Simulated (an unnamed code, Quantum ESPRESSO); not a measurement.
# Simulated XPS, UPS and emission spectra of InPd, part 6 of 6

What would valence photoemission of InPd look like, and what sets its shape?

The unnamed code and Quantum ESPRESSO 7.5; DFT, PBEsol, plane-wave PAW, default files, scalar-relativistic (the session's first sound run).

So far. Step 4 (With LDA): Of the bands kept, 2 cross the Fermi level on this path. Step 5 (Quantum ESPRESSO: self-consistent run): The run ends at a pressure of -3.95 GPa.

## Step 8: Quantum ESPRESSO: bands

Level of this step: DFT, PBEsol, plane waves, ultrasoft GBRV pseudopotentials, scalar-relativistic (Quantum ESPRESSO).

The bands are solved at chosen points on the fixed potential.

File bands.in:

```
&control
  calculation = 'bands'
  prefix = 'pes'
  outdir = './tmp'
  pseudo_dir = './pp'
  verbosity = 'high'
/
&system
  ibrav = 0
  nat = 2
  ntyp = 2
  ecutwfc = 40.0
  ecutrho = 200.0
  occupations = 'smearing'
  nbnd = 23
  smearing = 'fd'
  degauss = 0.00367
/
&electrons
  conv_thr = 2e-09
  mixing_beta = 0.5
  electron_maxstep = 120
  diago_full_acc = .true.
/
ATOMIC_SPECIES
In 114.8180 in_pbesol_v1.4.uspp.F.UPF
Pd 106.4200 pd_pbesol_v1.4.uspp.F.UPF
CELL_PARAMETERS angstrom
 3.271884780 0.000000000 0.000000000
 0.000000000 3.271884780 0.000000000
 0.000000000 0.000000000 3.271884780
ATOMIC_POSITIONS crystal
In 0.000000000 0.000000000 0.000000000
Pd 0.500000000 0.500000000 0.500000000
K_POINTS crystal
92
 0.00000000 0.00000000 0.00000000 1
 0.00000000 0.03333333 0.00000000 1
 0.00000000 0.06666667 0.00000000 1
 0.00000000 0.10000000 0.00000000 1
 0.00000000 0.13333333 0.00000000 1
 0.00000000 0.16666667 0.00000000 1
 ! [... 84 more points ...]
 0.50000000 0.50000000 0.03333333 1
 0.50000000 0.50000000 0.00000000 1
```

Run with:

```console
> OMP_NUM_THREADS=1 mpirun -n 4 pw.x -nk 4 -in bands.in > bands.out
```

Numbers of over 12 decimals in the logs are rounded to 6 here.

What it wrote:

```text
[banner, memory and clock lines left out]
Program PWSCF v.7.5 starts

          URL

     Atomic positions and unit cell read from directory:
     ./tmp/pes.save/

     Message from routine setup:
     using ibrav=0 with symmetry is DISCOURAGED, use correct ibrav instead

     G-vector sticks info

     bravais-lattice index     =            0
     lattice parameter (alat)  =       6.1830  a.u.
     unit-cell volume          =     236.3690 (a.u.)^3
     number of atoms/cell      =            2
     number of atomic types    =            2
     number of electrons       =        29.00
     number of Kohn-Sham states=           23
     kinetic-energy cutoff     =      40.0000  Ry
     charge density cutoff     =     200.0000  Ry
     Exchange-correlation= SLA  PW   PSX  PSC
                           (   1   4  10   8   0   0   0)

     celldm(1)=   6.182966  celldm(2)=   0.000000  celldm(3)=   0.000000
     celldm(4)=   0.000000  celldm(5)=   0.000000  celldm(6)=   0.000000

     crystal axes: (cart. coord. in units of alat)
               a(1) = (   1.000000   0.000000   0.000000 )
               a(2) = (   0.000000   1.000000   0.000000 )
               a(3) = (   0.000000   0.000000   1.000000 )

     reciprocal axes: (cart. coord. in units 2 pi/alat)
               b(1) = (  1.000000  0.000000  0.000000 )
               b(2) = (  0.000000  1.000000  0.000000 )
               b(3) = (  0.000000  0.000000  1.000000 )

     PseudoPot. # 1 for In read from file:
     ./pp/in_pbesol_v1.4.uspp.F.UPF
     Pseudo is Ultrasoft + core correction, Zval = 13.0
     Generated by new atomic code, or converted to UPF format
     Using radial grid of  889 points,  6 beta functions with:
                l(1) =   0
                l(2) =   0
                l(3) =   1
                l(4) =   1
                l(5) =   2
                l(6) =   2
     Q(r) pseudized with  6 coefficients,  rinner =    1.400   1.400   1.400
                                                       1.400   1.400

     PseudoPot. # 2 for Pd read from file:
     ./pp/pd_pbesol_v1.4.uspp.F.UPF
     Pseudo is Ultrasoft + core correction, Zval = 16.0
     Generated by new atomic code, or converted to UPF format
     Using radial grid of  887 points,  6 beta functions with:
                l(1) =   0
                l(2) =   0
                l(3) =   1
                l(4) =   1
                l(5) =   2
                l(6) =   2
     Q(r) pseudized with  8 coefficients,  rinner =    1.130   1.130   1.130
                                                       1.130   1.130

     atomic species   valence    mass     pseudopotential
     In               13.00   114.81800     In( 1.00)
     Pd               16.00   106.42000     Pd( 1.00)

     48 Sym. Ops., with inversion, found

                                    s                        frac. trans.

      isym =  1     identity

 cryst.   s( 1) = (     1          0          0      )
                  (     0          1          0      )
                  (     0          0          1      )

 cart.    s( 1) = (  1.0000000  0.0000000  0.0000000 )
                  (  0.0000000  1.0000000  0.0000000 )
                  (  0.0000000  0.0000000  1.0000000 )

      isym =  2     180 deg rotation - cart. axis [0,0,1]

 cryst.   s( 2) = (    -1          0          0      )
                  (     0         -1          0      )
                  (     0          0          1      )

 cart.    s( 2) = ( -1.0000000  0.0000000  0.0000000 )
                  (  0.0000000 -1.0000000  0.0000000 )
                  (  0.0000000  0.0000000  1.0000000 )

      isym =  3     180 deg rotation - cart. axis [0,1,0]

 cryst.   s( 3) = (    -1          0          0      )
                  (     0          1          0      )
                  (     0          0         -1      )

 cart.    s( 3) = ( -1.0000000  0.0000000  0.0000000 )
                  (  0.0000000  1.0000000  0.0000000 )
                  (  0.0000000  0.0000000 -1.0000000 )

      isym =  4     180 deg rotation - cart. axis [1,0,0]

 cryst.   s( 4) = (     1          0          0      )
                  (     0         -1          0      )
                  (     0          0         -1      )

 cart.    s( 4) = (  1.0000000  0.0000000  0.0000000 )
                  (  0.0000000 -1.0000000  0.0000000 )
                  (  0.0000000  0.0000000 -1.0000000 )

      isym =  5     180 deg rotation - cart. axis [1,1,0]

 cryst.   s( 5) = (     0          1          0      )
[...]
cart.    s( 5) = (  0.0000000  1.0000000  0.0000000 )
[...]
isym =  6     180 deg rotation - cart. axis [1,-1,0]

 cryst.   s( 6) = (     0         -1          0      )
[...]
cart.    s( 6) = (  0.0000000 -1.0000000  0.0000000 )
[...]
isym =  7      90 deg rotation - cart. axis [0,0,-1]

 cryst.   s( 7) = (     0         -1          0      )
[...]
cart.    s( 7) = (  0.0000000  1.0000000  0.0000000 )
[...]
isym =  8      90 deg rotation - cart. axis [0,0,1]

 cryst.   s( 8) = (     0          1          0      )
[...]
cart.    s( 8) = (  0.0000000 -1.0000000  0.0000000 )
[...]
isym =  9     180 deg rotation - cart. axis [1,0,1]

 cryst.   s( 9) = (     0          0          1      )
[...]
cart.    s( 9) = (  0.0000000  0.0000000  1.0000000 )
[...]
isym = 10     180 deg rotation - cart. axis [-1,0,1]

 cryst.   s(10) = (     0          0         -1      )
[...]
cart.    s(10) = (  0.0000000  0.0000000 -1.0000000 )
[...]
isym = 11      90 deg rotation - cart. axis [0,1,0]

 cryst.   s(11) = (     0          0         -1      )
[...]
cart.    s(11) = (  0.0000000  0.0000000  1.0000000 )
[...]
isym = 12      90 deg rotation - cart. axis [0,-1,0]

 cryst.   s(12) = (     0          0          1      )
[...]
cart.    s(12) = (  0.0000000  0.0000000 -1.0000000 )
[...]
isym = 13     180 deg rotation - cart. axis [0,1,1]

 cryst.   s(13) = (    -1          0          0      )
[...]
cart.    s(13) = ( -1.0000000  0.0000000  0.0000000 )
[...]
isym = 14     180 deg rotation - cart. axis [0,1,-1]

 cryst.   s(14) = (    -1          0          0      )
[...]
cart.    s(14) = ( -1.0000000  0.0000000  0.0000000 )
[...]
isym = 15      90 deg rotation - cart. axis [-1,0,0]

 cryst.   s(15) = (     1          0          0      )
[...]
k(   89) = (   0.5000000   0.5000000   0.1000000), wk =   0.0217391
        k(   90) = (   0.5000000   0.5000000   0.0666667), wk =   0.0217391
        k(   91) = (   0.5000000   0.5000000   0.0333333), wk =   0.0217391
        k(   92) = (   0.5000000   0.5000000   0.0000000), wk =   0.0217391

     Dense  grid:    11123 G-vectors     FFT dimensions: (  27,  27,  27)

     Smooth grid:     8121 G-vectors     FFT dimensions: (  25,  25,  25)

     The potential is recalculated from file :
     ./tmp/pes.save/charge-density

     negative rho (up, down):  8.065E-02 0.000E+00
     Starting wfcs are   21 randomized atomic wfcs +    2 random wfcs

     Band Structure Calculation
     Davidson diagonalization with overlap

     Computing kpt #:     1  of    23 on this pool

     Computing kpt #:     2  of    23 on this pool

     Computing kpt #:     3  of    23 on this pool

     Computing kpt #:     4  of    23 on this pool

     Computing kpt #:     5  of    23 on this pool

     Computing kpt #:     6  of    23 on this pool

     Computing kpt #:     7  of    23 on this pool

     Computing kpt #:     8  of    23 on this pool

     Computing kpt #:     9  of    23 on this pool

     Computing kpt #:    10  of    23 on this pool

     Computing kpt #:    11  of    23 on this pool

     Computing kpt #:    12  of    23 on this pool

     Computing kpt #:    13  of    23 on this pool

     Computing kpt #:    14  of    23 on this pool

     Computing kpt #:    15  of    23 on this pool

     Computing kpt #:    16  of    23 on this pool

     Computing kpt #:    17  of    23 on this pool

     Computing kpt #:    18  of    23 on this pool

     Computing kpt #:    19  of    23 on this pool

     Computing kpt #:    20  of    23 on this pool

     Computing kpt #:    21  of    23 on this pool

     Computing kpt #:    22  of    23 on this pool

     Computing kpt #:    23  of    23 on this pool

     ethr =  6.90E-12,  avg # of iterations = 35.4

     End of band structure calculation

          k = 0.0000 0.0000 0.0000 (  1021 PWs)   bands (ev):

   -34.1326 -34.1326 -34.1326   1.2501   1.2501   1.6634   1.6634   1.6634
     6.0063  12.3148  12.3148  13.8564  13.8564  13.8564  20.2964  20.2964
    20.2964  25.4479  26.7706  26.7706  31.0033  32.2844  32.2844

          k = 0.0000 0.0333 0.0000 (  1021 PWs)   bands (ev):

   -34.1329 -34.1325 -34.1325   1.2507   1.2540   1.6622   1.6622   1.6638
     6.0240  12.3148  12.3181  13.8423  13.8423  13.8555  20.1561  20.3327
    20.3327  25.5321  26.7650  26.8551  31.0033  32.2339  32.2911

          k = 0.0000 0.0667 0.0000 (  1017 PWs)   bands (ev):

   -34.1339 -34.1325 -34.1325   1.2526   1.2657   1.6587   1.6587   1.6648
     6.0773  12.3149  12.3274  13.8012  13.8012  13.8528  19.7789  20.4405
    20.4405  25.7072  26.7484  27.1438  31.0036  32.0927  32.3055

          k = 0.0000 0.1000 0.0000 (  1009 PWs)   bands (ev):

   -34.1356 -34.1323 -34.1323   1.2557   1.2845   1.6533   1.6533   1.6666
     6.1659  12.3151  12.3401  13.7366  13.7366  13.8485  19.2517  20.6161
    20.6161  25.8511  26.7210  27.6740  31.0042  31.8857  32.3089

          k = 0.0000 0.1333 0.0000 (  1005 PWs)   bands (ev):

   -34.1379 -34.1322 -34.1322   1.2600   1.3090   1.6460   1.6460   1.6691
     6.2898  12.3153  12.3518  13.6535  13.6535  13.8426  18.6499  20.8546
    20.8546  25.9359  26.6835  28.4025  31.0058  31.6414  32.2644

          k = 0.0000 0.1667 0.0000 (  1001 PWs)   bands (ev):

   -34.1406 -34.1320 -34.1320   1.2650   1.3393   1.6369   1.6369   1.6719
     6.4488  12.3156  12.3559  13.5575  13.5575  13.8356  18.0245  21.1499
    21.1499  25.9864  26.6367  29.2582  31.0112  31.3837  32.1181

          k = 0.0000 0.2000 0.0000 (  1001 PWs)   bands (ev):

   -34.1437 -34.1317 -34.1317   1.2707   1.3727   1.6266   1.6266   1.6754
     6.6425  12.3159  12.3425  13.4544  13.4544  13.8276  17.4102  21.4961
    21.4961  26.0244  26.5821  30.1766  31.0372  31.1304  31.8247

          k = 0.0000 0.2333 0.0000 (  1004 PWs)   bands (ev):

   -34.1469 -34.1315 -34.1315   1.2767   1.4088   1.6155   1.6155   1.6788
     6.8706  12.2982  12.3162  13.3495  13.3495  13.8191  16.8342  21.8874
    21.8874  26.0632  26.5214  30.8328  30.8933  31.3753  31.3859

          k = 0.0000 0.2667 0.0000 (  1004 PWs)   bands (ev):

[...]
22.3185  26.1119  26.4572  30.6798  30.8257  30.8427  30.8427

          k = 0.0000 0.3000 0.0000 (  1016 PWs)   bands (ev):

[...]
22.7844  26.1776  26.3923  30.2381  30.2381  30.3719  30.4939

          k = 0.0000 0.3333 0.0000 (  1000 PWs)   bands (ev):

[...]
23.2805  26.2668  26.3300  29.6027  29.6027  29.7645  30.3375

          k = 0.0000 0.3667 0.0000 (  1004 PWs)   bands (ev):

[...]
23.8011  26.2733  26.3847  28.9568  28.9568  29.1888  30.2110

          k = 0.0000 0.4000 0.0000 (  1004 PWs)   bands (ev):

[...]
24.3390  26.2256  26.5354  28.3159  28.3159  28.6678  30.1138

          k = 0.0000 0.4333 0.0000 (  1016 PWs)   bands (ev):

[...]
24.8791  26.1893  26.7183  27.6997  27.6997  28.2133  30.0453

          k = 0.0000 0.4667 0.0000 (  1020 PWs)   bands (ev):

[...]
25.3752  26.1667  26.9159  27.1571  27.1571  27.8499  30.0046

          k = 0.0000 0.5000 0.0000 (  1020 PWs)   bands (ev):

[...]
25.6315  26.1591  26.8852  26.8852  27.0302  27.6800  29.9911

[...]
19.0151  21.6976  22.2535  22.2535  25.0607  30.9783  37.9093

          k = 0.4333 0.4333 0.4333 (  1016 PWs)   bands (ev):

[...]
19.2903  21.4025  21.5155  21.5155  23.5306  30.9794  39.3664

          k = 0.4667 0.4667 0.4667 (  1016 PWs)   bands (ev):

[...]
19.6457  20.8771  20.8771  21.1130  22.2171  30.9801  40.7825

          k = 0.5000 0.5000 0.5000 (   968 PWs)   bands (ev):

[...]
19.9185  20.5093  20.5093  20.5093  21.7102  30.9814  41.5551

          k = 0.4667 0.5000 0.4667 (  1016 PWs)   bands (ev):

   -34.1587 -34.1583 -34.1583   1.3881   1.3904   1.3916   1.8714   1.8762
    11.2021  11.2660  11.2669  14.4406  14.4649  16.0692  19.2746  19.4029
    19.9855  20.5258  20.9168  21.0908  22.0206  30.9802  40.9343

          k = 0.4333 0.5000 0.4333 (  1016 PWs)   bands (ev):

   -34.1589 -34.1574 -34.1574   1.3866   1.3952   1.4001   1.8498   1.8685
    11.0816  11.3266  11.3288  14.3331  14.4226  16.2242  18.4066  18.7657
    20.1808  20.5761  21.1472  21.9427  22.8842  30.9797  39.7357

          k = 0.4000 0.5000 0.4000 (  1016 PWs)   bands (ev):

   -34.1591 -34.1559 -34.1559   1.3850   1.4030   1.4140   1.8153   1.8558
    10.9067  11.4235  11.4235  14.1706  14.3461  16.3742  17.5865  18.2872
    20.4891  20.6621  21.2718  22.8593  23.9688  30.9789  38.4908

          k = 0.3667 0.5000 0.3667 (  1014 PWs)   bands (ev):

   -34.1595 -34.1540 -34.1539   1.3847   1.4136   1.4330   1.7704   1.8385
    10.7029  11.5371  11.5511  13.9711  14.2269  16.3211  16.8614  18.1545
    20.7870  20.8912  21.4015  23.8227  25.1356  30.9778  37.2610

          k = 0.3333 0.5000 0.3333 (  1008 PWs)   bands (ev):

[... further rows ...]
```

Electronic bands along the path, in eV, zero at the Fermi level; # counts the bands kept:

```tsv
point	#3	#4	#5	#6	#7	#8	#9	#10
Γ	-3.82	-2.28	-2.28	-2.28	4.16	4.16	4.16	9.31
0.53 of the way	-3.82	-2.89	-2.89	-2.33	0.18	6.18	6.18	9.97
X	-3.82	-3.28	-3.28	-2.37	-1.13	9.49	9.49	10.02
0.53 of the way	-3.35	-2.96	-2.89	-2.55	-1.16	3.89	5.15	9.48
M	-2.69	-2.69	-2.37	-2.37	-1.70	1.43	2.44	9.45
0.47 of the way	-3.44	-3.21	-2.87	-2.52	0.87	2.11	7.51	8.52
Γ	-3.82	-2.28	-2.28	-2.28	4.16	4.16	4.16	9.31
0.47 of the way	-3.63	-2.93	-2.91	-2.91	2.70	2.79	2.79	10.13
R	-4.89	-1.66	-1.66	-0.13	3.78	3.78	3.78	4.37
0.53 of the way	-3.93	-3.05	-2.58	-1.55	-0.83	4.12	5.63	6.27
X	-3.82	-3.28	-3.28	-2.37	-1.13	9.49	9.49	10.02
jump to R	-4.89	-1.66	-1.66	-0.13	3.78	3.78	3.78	4.37
0.47 of the way	-4.37	-2.59	-1.68	0.52	0.52	0.81	2.73	5.91
M	-2.69	-2.69	-2.37	-2.37	-1.70	1.43	2.44	9.45
```

Of the bands kept, 2 cross the Fermi level on this path.

## Step 9: The programs side by side

Each program ran the same cell and functional with its own potentials and basis. Levels are from each run's zero of energy.

```tsv
quantity	unnamed code	QE
```

## Step 10: Outcome

```
least gap on the mesh and the path                           : under 0.05 eV or none
strongest listed peak within 13 eV of the zero, at 1486.7 eV : 2.5 eV binding, mostly Pd 4d
strongest listed peak within 13 eV of the zero, at 21.2 eV   : 2.5 eV binding, mostly Pd 4d
Pd 4d centre of the filled part                              : -3.20 eV (9.4 states an atom)
PBEsol (3.5 s on 4 threads)                                  : no clear gap, highest Al Kα peak within 13 eV at 2.5 eV (Pd 4d)
spin–orbit (25 s on 4 threads)                               : no clear gap, highest Al Kα peak within 13 eV at 2.6 eV (Pd 4d)
LDA (2.7 s on 4 threads)                                     : no clear gap, highest Al Kα peak within 13 eV at 2.5 eV (Pd 4d)
qe                                                           : no clear gap, highest Al Kα peak within 13 eV at 2.6 eV (Pd 4d)
```

In words: InPd is without a gap at the base level, and its valence spectrum changes with photon energy as the shells' cross sections do. At 21.2 eV the valence spectrum has its highest listed peaks within 10.8 eV at 2.5 eV (Pd 4d), 3.0 eV (Pd 4d) and 3.7 eV (Pd 4d). At 1486.7 eV the valence spectrum has its highest listed peaks within 13 eV at 2.5 eV (Pd 4d), 3.0 eV (Pd 4d) and 3.7 eV (Pd 4d), and the deeper In 4d line at 14.6 eV is higher still (without the spin–orbit splitting that a measurement shows). The shell named is the one with most of the intensity, cross sections included, not always the one with most states there. At 21.2 eV the area is led by Pd 4d (97 %), at 5950 eV by In 4d (62 %), a shell that the model's window at 21.2 eV leaves out. These are Kohn–Sham levels; self-energy shifts and satellites are missing. Semilocal functionals underbind filled localised shells, so the In 4d and Pd 4d peak should lie deeper in a measurement, and spin–orbit coupling splits d and f lines of heavy atoms. Each run has its own recipe for the spectra (widths, photon energies, in some runs the light), so peak heights and places can differ between runs for that reason too. The structure comes from a computed Materials Project entry, not from a measurement.

[Logs are printed without paths, hosts, clocks, repeated set-up lines and the standing remarks that a program may print on its own settings, such as how far it seeks lower states.]

[Hosts, paths, dates, database ids (printed as entryN), source tags and the programs' standing remarks are cut or masked in the printed files.]

[Maps of the electrostatic potential energy from the unnamed code leave out the sawtooth potential of an applied field or a dipole correction, so their vacuum need not be flat; work functions include it.]

[Peak lists hold at most the 14 tallest peaks of each spectrum; further lines can be left out.]
